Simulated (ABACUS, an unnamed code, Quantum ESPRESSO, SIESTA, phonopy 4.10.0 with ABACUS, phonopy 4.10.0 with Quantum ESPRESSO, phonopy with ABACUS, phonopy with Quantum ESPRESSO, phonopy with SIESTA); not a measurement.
# InP (F-43m): frozen phonons in the unit cell

Wanted: relaxed cell and Γ modes of InP (F-43m), from more than one program.

Method: DFT PBE, scalar-relativistic, plane waves, PseudoDojo norm-conserving pseudopotentials (first level), in Quantum ESPRESSO 7.5.

The database entry behind the starting cell differs from later determinations by our own check (0.1 to 0.3 % short, probably kX units), so it need not match the best structure at ambient conditions.

**1. The starting structure**

Symmetry: F-43m, No. 216, cubic system. Conventional cell: a = 5.861 Å, b = 5.861 Å, c = 5.861 Å, α = 90.00°, β = 90.00°, γ = 90.00°. Nearest to In lie 4 P at 2.54 Å. Nearest to P lie 4 In at 2.54 Å. Farther neighbours are not listed.

**2. A probe with smearing**

A cheap run with smearing and empty bands tells whether the crystal has a gap, which sets the smearing width and the k meshes later on.

This step: DFT PBE, scalar-relativistic, plane waves, PAW; PAW set soft_1 (unnamed code).

input.yaml

```yaml
crystal:
  lattice:
    - [0.0, 2.9305, 2.9305]
    - [2.9305, 0.0, 2.9305]
    - [2.9305, 2.9305, 0.0]
  atoms:
    - { symbol: In, position: [0.0, 0.0, 0.0] }
    - { symbol: P, position: [0.25, 0.25, 0.25] }
kpoints:
  mp_grid: { grid: [6, 6, 6] }
hamiltonian:
  xc: pbe
  pseudopotentials: { kind: paw, paw: { folder: soft_1 } }
scf:
  occupations: { method: gaussian, width: 0.1 }
output:
  forces: true
  stress: true
  eigenvalues: true
```

On the command line:

```sh
$ dft run input.yaml --threads 2 --pin off --max-ram 5120MiB --backend cpu --events-out ev --progress --plain --runs-dir out
```

Numbers of over 12 decimals in the logs are rounded to 6 here.

The log of the run:

```text
Engine: dft, x86_64-unknown-linux-gnu
Pseudopotentials: kind: paw
Pseudopotential: In, paw, valence charge 13, recommended cutoff 420 eV (normal), soft_1/In.paw
Pseudopotential: P, paw, valence charge 5, recommended cutoff 420 eV (normal), soft_1/P.paw
Functional definition: PBE
  parameter kappa = 0.804
  parameter beta = 0.066725
  exchange = pbe_x(kappa = kappa, mu = beta*pi^2/3)
  correlation = pbe_c(beta = beta)
Crystal: 2 atoms, lattice volume = 50.333 Å³
Basis set: ecut = 420 eV, 941 PW (Γ), exchange–correlation on 60×60×60 points (8 copies of the dense FFT grid, shifted against one another)
Bands: 13, of which v1, the nominal top of the filled ones, is band 9 counted from 1 (8 counted from 0)
Symmetry: 24 space group operations
Space group: F-43m (ITA 216), of the structure as read, at distance tolerance 3.7e-5 Å
k-points: 16 of 216 (time reversal used)
[...]
E_aug_tail   = 0.000149  (compensation charges beyond the density's cutoff)
  E_ewald      = -1220.708286
  E_smearing   = -0.000000  (= −TS)
  E_closure    = 0.000000  (closes the sum)
  Σ components = -6354.038215   (vs F -6354.038215, Δ=0.00e0)
--- Forces (eV/Å), atoms counted from 1 ---
  atom   1  In     0.00000000     0.00000000     0.00000000
  atom   2  P     -0.00000000    -0.00000000     0.00000000
  max |Σ_I F_I| component: 7.40e-17 eV/Å
--- Stress (GPa, compression-positive) ---
        3.347722      -0.000000      -0.000000
       -0.000000       3.347722       0.000000
        0.000000       0.000000       3.347722
  P = ⅓ Tr σ = 3.3477 GPa (33.477 kbar)
--- Band table (eV; the first three rows and the last of 16) ---
  k-point 0: bands = [... 5 lower, -4.4810, 7.0364, 7.0364, 7.0364, 7.7482, 11.1212, 11.1212, 11.1212]
  k-point 1: bands = [... 5 lower, -4.1677, 4.8549, 6.7318, 6.7318, 8.8379, 11.5277, 11.5600, 11.5600]
  k-point 2: bands = [... 5 lower, -3.3590, 2.4721, 6.2595, 6.2595, 8.6915, 11.8993, 11.8993, 13.3058]
  k-point 15: bands = [... 5 lower, -2.0428, 1.3946, 4.2296, 4.2532, 10.3159, 10.6583, 13.8251, 14.1086]
[key lines of the parts left out:]
SCF converged after 7 iterations
Free energy (F): -6354.038215 eV
Fermi energy:    7.399725 eV
```

Elapsed: 0.96 s, on 2 threads of AMD EPYC 7B13 (Zen 3), shared host; peak memory 0.34 GiB; 1.1 s of CPU time.

Worked out from the results:

* pressure: 3.348 GPa
* volume per atom: 25.17 Å³
* gap on the k-mesh: 0.7117 eV

A gap of 0.71 eV opens on this mesh, so the crystal is taken as an insulator; the start stands at 3.3 GPa.

**3. Relaxing the cell, Quantum ESPRESSO PBE**

A level has its own equilibrium cell, which is sought here; levels that aren't relaxed below take the first one's cell. Plane waves with PseudoDojo NC potentials: the basis doesn't move with the atoms and converges with the cutoff.

This step: DFT PBE, scalar-relativistic, plane waves, PseudoDojo norm-conserving pseudopotentials (Quantum ESPRESSO 7.5).

relax.py

```python
import os
import numpy as np
from ase.io import read, write
from ase.calculators.espresso import Espresso, EspressoProfile
from ase.constraints import FixSymmetry
from ase.optimize import BFGS
from ase.filters import FrechetCellFilter

def calculator(label):
    return Espresso(profile=EspressoProfile(command='mpirun -n 2 pw.x -nk 2', pseudo_dir=os.path.abspath('pseudo')), directory=label,
                    pseudopotentials={'In': 'In.upf', 'P': 'P.upf'}, kpts=(8, 8, 8),
                    input_data=dict(ecutwfc=73.0, ecutrho=292.0, occupations='smearing', smearing='gaussian', degauss=0.002, conv_thr=1e-10,
                                    mixing_beta=0.7, electron_maxstep=200, tprnfor=True, tstress=True))

atoms = read('POSCAR')
atoms.set_constraint(FixSymmetry(atoms, symprec=1e-3))
atoms.calc = calculator('relax')
opt = BFGS(FrechetCellFilter(atoms), trajectory='relax.traj')
if not opt.run(fmax=0.002, steps=80):
    raise RuntimeError('relaxation not converged')
print('cell', atoms.cell.cellpar().round(4), 'volume per atom', round(atoms.get_volume() / len(atoms), 4))
```

POSCAR

```
In P 
 1.0000000000000000
     0.0000000000000000    2.9304999999999999    2.9304999999999999
     2.9304999999999999    0.0000000000000000    2.9304999999999999
     2.9304999999999999    2.9304999999999999    0.0000000000000000
 In  P  
   1   1
Direct
  0.0000000000000000  0.0000000000000000 -0.0000000000000000
  0.2500000000000000  0.2500000000000000  0.2500000000000000
```

On the command line:

```sh
$ python relax.py
```

The log of the run:

```text
[clock times left out]
Step          Energy          fmax
BFGS:    0    -1997.145057        0.534533
BFGS:    1    -1997.155862        0.407814
BFGS:    2    -1997.171615        0.024324
BFGS:    3    -1997.171678        0.001215
cell [ 4.2149  4.2149  4.2149 60.     60.     60.    ] volume per atom 26.4743
```

Relaxation path:

```csv
step,energy less that of the first step (eV),volume (Å³)
1,0.0000,50.33
2,-0.0108,50.91
3,-0.0266,52.82
4,-0.0266,52.95
```

```csv
"conventional cell, symmetrised",before,after,change
a (Å),5.861,5.961,+1.7 %
b (Å),5.861,5.961,+1.7 %
c (Å),5.861,5.961,+1.7 %
volume (Å³/atom),25.17,26.47,+5.2 %
```

Final coordinates:

```
CELL_PARAMETERS angstrom
0.00000 2.98040 2.98040
2.98040 0.00000 2.98040
2.98040 2.98040 0.00000
ATOMIC_POSITIONS crystal
In 0.00000 0.00000 0.00000
P 0.25000 0.25000 0.25000
```

Numbers from this step:

| Quantity | Value |
| --- | --- |
| volume per atom | 26.47 Å³ |

The cutoff is raised for this step, since the stress converges more slowly than the forces and a low one would shrink the cell.

**4. Displaced cells, Quantum ESPRESSO PBE (own cell)**

At the zone centre all cells move alike, so single atoms of the unit cell are moved, by 0.02 Å along the few directions that symmetry leaves unlike.

forces.py

```python
import os
import numpy as np
from ase.io import read, write
from ase.calculators.espresso import Espresso, EspressoProfile
from glob import glob

def calculator(label):
    return Espresso(profile=EspressoProfile(command='mpirun -n 2 pw.x -nk 2', pseudo_dir=os.path.abspath('pseudo')), directory=label,
                    pseudopotentials={'In': 'In.upf', 'P': 'P.upf'}, kpts=(8, 8, 8),
                    input_data=dict(ecutwfc=62.0, ecutrho=248.0, occupations='smearing', smearing='gaussian', degauss=0.002, conv_thr=1e-10,
                                    mixing_beta=0.7, electron_maxstep=200, tprnfor=True, tstress=False))

forces = []
for name in sorted(glob('POSCAR-*')):
    atoms = read(name, format='vasp')
    atoms.calc = calculator(name.replace('POSCAR', 'disp'))
    forces.append(atoms.get_forces())
    print(name, 'energy', round(atoms.get_potential_energy(), 6), 'eV  largest force', round(float(abs(forces[-1]).max()), 5), 'eV/A', flush=True)
np.save('forces.npy', np.array(forces))
```

POSCAR

```
In P 
 1.0000000000000000
     0.0000000000000000    2.9804019999999976    2.9804020000000033
     2.9804020000000002    0.0000000000000000    2.9804020000000016
     2.9804020000000002    2.9804019999999962    0.0000000000000000
 In  P  
   1   1
Direct
  0.0000000000000000  0.0000000000000000  0.0000000000000000
  0.2500000000000000  0.2500000000000000  0.2500000000000000
```

displace.py

```python
import phonopy
from phonopy.interface.calculator import read_crystal_structure, write_supercells_with_displacements

cell, info = read_crystal_structure('POSCAR', interface_mode='vasp')
ph = phonopy.Phonopy(cell, supercell_matrix=[1, 1, 1], primitive_matrix='P')
ph.generate_displacements(distance=0.02)
write_supercells_with_displacements('vasp', ph.supercell, ph.supercells_with_displacements)
ph.save('phonopy_disp.yaml')
print(len(ph.supercells_with_displacements), 'displaced supercells of', len(ph.supercell), 'atoms')
```

On the command line:

```sh
$ python displace.py
$ python forces.py
```

The log of the run:

```text
POSCAR-001 energy -1997.16092 eV  largest force 0.10295 eV/A
POSCAR-002 energy -1997.16092 eV  largest force 0.10296 eV/A
```

The largest force component is 0.10 eV/Å.

**5. Force constants by phonopy, Quantum ESPRESSO PBE (own cell)**

Forces over shifts give the constants, symmetry fills in the rest, and the drift of the forces is removed so that the acoustic modes vanish at Γ.

phonons.py

```python
import numpy as np
import phonopy

ph = phonopy.load('phonopy_disp.yaml', produce_fc=False, is_nac=False)
f = np.load('forces.npy')
ph.forces = f - f.mean(axis=1, keepdims=True)
ph.produce_force_constants()
ph.symmetrize_force_constants()
ph.run_qpoints([[0, 0, 0]])
print('THz', np.round(ph.qpoints.frequencies[0], 3))
ph.set_irreps([0, 0, 0], degeneracy_tolerance=0.05)
ph.show_irreps()
```

On the command line:

```sh
$ python phonons.py
```

The log of the run:

```text
THz [-0.    0.    0.    8.54  8.54  8.54]

-------------------------------
  Irreducible representations
-------------------------------
q-point: [0. 0. 0.]
Point group: -43m
Point group at q-point: -43m

Original rotation matrices:

     1         2         3         4         5         6
 --------  --------  --------  --------  --------  --------
  1  0  0   0  1  0   0  0  1  -1 -1 -1  -1 -1 -1   1  0  0
  0  1  0   0  0  1  -1 -1 -1   1  0  0   0  0  1  -1 -1 -1
  0  0  1  -1 -1 -1   1  0  0   0  1  0   0  1  0   0  0  1

     7         8         9        10        11        12
 --------  --------  --------  --------  --------  --------
  0  1  0   0  0  1  -1 -1 -1   1  0  0   0  1  0   0  0  1
  1  0  0   0  1  0   1  0  0   0  1  0   0  0  1  -1 -1 -1
 -1 -1 -1   1  0  0   0  0  1  -1 -1 -1   1  0  0   0  1  0

    13        14        15        16        17        18
 --------  --------  --------  --------  --------  --------
  1  0  0   0  1  0   0  0  1  -1 -1 -1   0  1  0   0  0  1
 -1 -1 -1   1  0  0   0  1  0   0  0  1  -1 -1 -1   1  0  0
  0  1  0   0  0  1  -1 -1 -1   1  0  0   0  0  1  -1 -1 -1

    19        20        21        22        23        24
 --------  --------  --------  --------  --------  --------
 -1 -1 -1   1  0  0   0  0  1  -1 -1 -1   1  0  0   0  1  0
  0  1  0   0  0  1   1  0  0   0  1  0   0  0  1  -1 -1 -1
  1  0  0   0  1  0   0  1  0   0  0  1  -1 -1 -1   1  0  0

Transformation matrix:

 0.000  0.500  0.500
-0.500 -0.500 -0.000
 0.500  0.000  0.500

Rotation matrices after transformation matrix:

     E        S4        C2        S4        C2        sgd
 --------  --------  --------  --------  --------  --------
  1  0  0   0  1  0  -1  0  0   0 -1  0   1  0  0   0  1  0
  0  1  0  -1  0  0   0 -1  0   1  0  0   0 -1  0   1  0  0
  0  0  1   0  0 -1   0  0  1   0  0 -1   0  0 -1   0  0  1

    C2        sgd       C3        sgd       C3        S4
 --------  --------  --------  --------  --------  --------
 -1  0  0   0 -1  0   0  0  1   0  0 -1   0  0  1   0  0 -1
  0  1  0  -1  0  0   1  0  0   0  1  0  -1  0  0   0 -1  0
  0  0 -1   0  0  1   0  1  0  -1  0  0   0 -1  0   1  0  0

    C3        sgd       C3        S4        C3        S4
 --------  --------  --------  --------  --------  --------
  0  0 -1   0  0  1   0  0 -1   0  0  1   0  1  0  -1  0  0
  1  0  0   0  1  0  -1  0  0   0 -1  0   0  0  1   0  0 -1
  0 -1  0   1  0  0   0  1  0  -1  0  0   1  0  0   0  1  0

    C3        sgd       C3        sgd       C3        S4
 --------  --------  --------  --------  --------  --------
  0 -1  0   1  0  0   0 -1  0   1  0  0   0  1  0  -1  0  0
  0  0  1   0  0 -1   0  0 -1   0  0  1   0  0 -1   0  0  1
 -1  0  0   0 -1  0   1  0  0   0  1  0  -1  0  0   0 -1  0

Character table:

  1 (  -0.000): T2
    ( 3,   0.0) ( 1, 180.0) ( 1, 180.0) ( 1, 180.0) ( 1, 180.0) ( 1,   0.0)
    ( 1, 180.0) ( 1,   0.0) ( 0,   0.0) ( 1,   0.0) ( 0,   0.0) ( 1, 180.0)
    ( 0,   0.0) ( 1,   0.0) ( 0,   0.0) ( 1, 180.0) ( 0,   0.0) ( 1, 180.0)
    ( 0,   0.0) ( 1,   0.0) ( 0,   0.0) ( 1,   0.0) ( 0,   0.0) ( 1, 180.0)

  4 (   8.540): T2
    ( 3,   0.0) ( 1, 180.0) ( 1, 180.0) ( 1, 180.0) ( 1, 180.0) ( 1,   0.0)
    ( 1, 180.0) ( 1,   0.0) ( 0,   0.0) ( 1,   0.0) ( 0,   0.0) ( 1, 180.0)
    ( 0,   0.0) ( 1,   0.0) ( 0,   0.0) ( 1, 180.0) ( 0,   0.0) ( 1, 180.0)
    ( 0,   0.0) ( 1,   0.0) ( 0,   0.0) ( 1,   0.0) ( 0,   0.0) ( 1, 180.0)
```

Worked out from the results:

* highest optical zone-centre mode (no LO-TO term): 284.9 cm⁻¹
* lowest optical zone-centre mode: 284.9 cm⁻¹

No LO-TO term; unit eigenvectors of the mass-weighted matrix. The modes at Γ (shares of kinetic energy by element, %):

```csv
mode,frequency (cm⁻¹),symmetry,In %,P %
1,0.0,T2,79,21
2,0.0,T2,79,21
3,0.0,T2,79,21
4,284.9,T2,21,79
5,284.9,T2,21,79
6,284.9,T2,21,79
```

Displacements in mode 4 (284.9 cm⁻¹), the largest set to 1:
```
In1  0.00 -0.27  0.12
P2   0.00  1.00 -0.43
```

The lowest optical mode at Γ lies at 285 cm⁻¹.

**6. Displaced cells, ABACUS PBE**

Plane waves with PseudoDojo NC potentials: the basis doesn't move with the atoms and converges with the cutoff.

This step: DFT PBE, scalar-relativistic, plane waves, PseudoDojo norm-conserving pseudopotentials (ABACUS 3.10.1).

forces.py

```python
import os
import numpy as np
from ase.io import read, write
import re
import subprocess
from ase.calculators.calculator import Calculator, all_changes
from ase.data import atomic_masses, atomic_numbers
from ase.units import Bohr, GPa
from glob import glob

INPUT = """INPUT_PARAMETERS
calculation scf
basis_type pw
dft_functional pbe
ecutwfc 62.0
pseudo_dir ../pseudo
smearing_method gauss
smearing_sigma 0.002
scf_thr 1e-10
scf_nmax 200
mixing_type broyden
mixing_beta 0.5
symmetry 1
cal_force 1
cal_stress 0
"""
KPT = "K_POINTS\n0\nGamma\n8 8 8 0 0 0\n"


class Abacus(Calculator):
    implemented_properties = ['energy', 'free_energy', 'forces', 'stress']

    def calculate(self, atoms=None, properties=None, system_changes=all_changes):
        super().calculate(atoms, properties, system_changes)
        a, d = self.atoms, self.directory
        elements = list(dict.fromkeys(a.symbols))
        stru = 'ATOMIC_SPECIES\n' + ''.join(f'{e} {atomic_masses[atomic_numbers[e]]:.4f} {e}.upf\n' for e in elements)
        stru += f'\nLATTICE_CONSTANT\n{1 / Bohr:.10f}\n\nLATTICE_VECTORS\n' + ''.join('%.10f %.10f %.10f\n' % tuple(v) for v in a.cell)
        stru += '\nATOMIC_POSITIONS\nDirect\n'
        for e in elements:
            x = a.get_scaled_positions(wrap=False)[a.symbols == e]
            stru += f'\n{e}\n0.0\n{len(x)}\n' + ''.join('%.10f %.10f %.10f 1 1 1\n' % tuple(v) for v in x)
        os.makedirs(d, exist_ok=True)
        for name, text in (('INPUT', INPUT), ('KPT', KPT), ('STRU', stru)):
            open(f'{d}/{name}', 'w').write(text)
        subprocess.run('abacus > abacus.out', shell=True, cwd=d, check=True)
        log = open(f'{d}/OUT.ABACUS/running_scf.log').read()
        if 'convergence has not been achieved' in log:
            raise RuntimeError('SCF not converged')
        rows = lambda head, n, k: np.array([l.split()[-3:] for l in log.split(head)[-1].split('\n') if len(l.split()) == k and re.search(r'\d\.\d', l)][:n], float)
        self.results['energy'] = self.results['free_energy'] = float(re.findall(r'!FINAL_ETOT_IS\s+(\S+)', log)[-1])
        self.results['forces'] = rows('TOTAL-FORCE (eV/Angstrom)', len(a), 4)
        if 'TOTAL-STRESS' in log:
            self.results['stress'] = -rows('TOTAL-STRESS (KBAR)', 3, 3).flat[[0, 4, 8, 5, 2, 1]] * 0.1 * GPa


def calculator(label):
    return Abacus(directory=label)

forces = []
for name in sorted(glob('POSCAR-*')):
    atoms = read(name, format='vasp')
    atoms.calc = calculator(name.replace('POSCAR', 'disp'))
    forces.append(atoms.get_forces())
    print(name, 'energy', round(atoms.get_potential_energy(), 6), 'eV  largest force', round(float(abs(forces[-1]).max()), 5), 'eV/A', flush=True)
np.save('forces.npy', np.array(forces))
```

POSCAR is that of step 4.

displace.py is that of step 4.

On the command line:

```sh
$ python displace.py
$ OMP_NUM_THREADS=2 python forces.py
```

The log of the run:

```text
Info: Local MPI proc number: 1,OpenMP thread number: 2,Total thread number: 2,Local thread limit: 128
POSCAR-001 energy -1997.162304 eV  largest force 0.10286 eV/A
Info: Local MPI proc number: 1,OpenMP thread number: 2,Total thread number: 2,Local thread limit: 128
POSCAR-002 energy -1997.162304 eV  largest force 0.10279 eV/A
```

Hardware: 2 threads.

Numbers from this step:

```
net force left over, by displaced cell : 0, 0 eV/Å
```

The largest force component is 0.10 eV/Å.

**7. Force constants by phonopy, ABACUS PBE**

phonons.py is that of step 5.

On the command line:

```sh
$ python phonons.py
```

The log of the run:

```text
THz [-0.    -0.     0.     8.535  8.535  8.535]

-------------------------------
  Irreducible representations
-------------------------------
q-point: [0. 0. 0.]
Point group: -43m
Point group at q-point: -43m

Original rotation matrices:

     1         2         3         4         5         6
 --------  --------  --------  --------  --------  --------
  1  0  0   0  1  0   0  0  1  -1 -1 -1  -1 -1 -1   1  0  0
  0  1  0   0  0  1  -1 -1 -1   1  0  0   0  0  1  -1 -1 -1
  0  0  1  -1 -1 -1   1  0  0   0  1  0   0  1  0   0  0  1

     7         8         9        10        11        12
 --------  --------  --------  --------  --------  --------
  0  1  0   0  0  1  -1 -1 -1   1  0  0   0  1  0   0  0  1
  1  0  0   0  1  0   1  0  0   0  1  0   0  0  1  -1 -1 -1
 -1 -1 -1   1  0  0   0  0  1  -1 -1 -1   1  0  0   0  1  0

    13        14        15        16        17        18
 --------  --------  --------  --------  --------  --------
  1  0  0   0  1  0   0  0  1  -1 -1 -1   0  1  0   0  0  1
 -1 -1 -1   1  0  0   0  1  0   0  0  1  -1 -1 -1   1  0  0
  0  1  0   0  0  1  -1 -1 -1   1  0  0   0  0  1  -1 -1 -1

    19        20        21        22        23        24
 --------  --------  --------  --------  --------  --------
 -1 -1 -1   1  0  0   0  0  1  -1 -1 -1   1  0  0   0  1  0
  0  1  0   0  0  1   1  0  0   0  1  0   0  0  1  -1 -1 -1
  1  0  0   0  1  0   0  1  0   0  0  1  -1 -1 -1   1  0  0

Transformation matrix:

 0.000  0.500  0.500
-0.500 -0.500 -0.000
 0.500  0.000  0.500

Rotation matrices after transformation matrix:

     E        S4        C2        S4        C2        sgd
 --------  --------  --------  --------  --------  --------
  1  0  0   0  1  0  -1  0  0   0 -1  0   1  0  0   0  1  0
  0  1  0  -1  0  0   0 -1  0   1  0  0   0 -1  0   1  0  0
  0  0  1   0  0 -1   0  0  1   0  0 -1   0  0 -1   0  0  1

    C2        sgd       C3        sgd       C3        S4
 --------  --------  --------  --------  --------  --------
 -1  0  0   0 -1  0   0  0  1   0  0 -1   0  0  1   0  0 -1
  0  1  0  -1  0  0   1  0  0   0  1  0  -1  0  0   0 -1  0
  0  0 -1   0  0  1   0  1  0  -1  0  0   0 -1  0   1  0  0

    C3        sgd       C3        S4        C3        S4
 --------  --------  --------  --------  --------  --------
  0  0 -1   0  0  1   0  0 -1   0  0  1   0  1  0  -1  0  0
  1  0  0   0  1  0  -1  0  0   0 -1  0   0  0  1   0  0 -1
  0 -1  0   1  0  0   0  1  0  -1  0  0   1  0  0   0  1  0

    C3        sgd       C3        sgd       C3        S4
 --------  --------  --------  --------  --------  --------
  0 -1  0   1  0  0   0 -1  0   1  0  0   0  1  0  -1  0  0
  0  0  1   0  0 -1   0  0 -1   0  0  1   0  0 -1   0  0  1
 -1  0  0   0 -1  0   1  0  0   0  1  0  -1  0  0   0 -1  0

Character table:

  1 (  -0.000): T2
    ( 3,   0.0) ( 1, 180.0) ( 1, 180.0) ( 1, 180.0) ( 1, 180.0) ( 1,   0.0)
    ( 1, 180.0) ( 1,   0.0) ( 0,   0.0) ( 1,   0.0) ( 0,   0.0) ( 1, 180.0)
    ( 0,   0.0) ( 1,   0.0) ( 0,   0.0) ( 1, 180.0) ( 0,   0.0) ( 1, 180.0)
    ( 0,   0.0) ( 1,   0.0) ( 0,   0.0) ( 1,   0.0) ( 0,   0.0) ( 1, 180.0)

  4 (   8.535): T2
    ( 3,   0.0) ( 1, 180.0) ( 1, 180.0) ( 1, 180.0) ( 1, 180.0) ( 1,   0.0)
    ( 1, 180.0) ( 1,   0.0) ( 0,   0.0) ( 1,   0.0) ( 0,   0.0) ( 1, 180.0)
    ( 0,   0.0) ( 1,   0.0) ( 0,   0.0) ( 1, 180.0) ( 0,   0.0) ( 1, 180.0)
    ( 0,   0.0) ( 1,   0.0) ( 0,   0.0) ( 1,   0.0) ( 0,   0.0) ( 1, 180.0)
```

Numbers from this step:

```yaml
highest_optical_zone_centre_mode_no_lo_to_term: 284.7 cm⁻¹
lowest_optical_zone_centre_mode: 284.7 cm⁻¹
```

No LO-TO term; unit eigenvectors of the mass-weighted matrix. The modes at Γ (shares of kinetic energy by element, %):

```csv
mode,frequency (cm⁻¹),symmetry,In %,P %
1,0.0,T2,79,21
2,0.0,T2,79,21
3,0.0,T2,79,21
4,284.7,T2,21,79
5,284.7,T2,21,79
6,284.7,T2,21,79
```

The highest optical mode goes from 284.9 cm⁻¹ in the first level to 284.7 cm⁻¹ in the same cell.

(Continued in part 2 of 2.)

[Host names and launcher messages were left out of these logs when they were recorded.]

[Logs are printed without paths, hosts, clocks, repeated set-up lines and the standing remarks that a program may print on its own settings, such as how far it seeks lower states.]

[Hosts, paths, dates, database ids (printed as entryN), source tags and the programs' standing remarks are cut or masked in the printed files.]
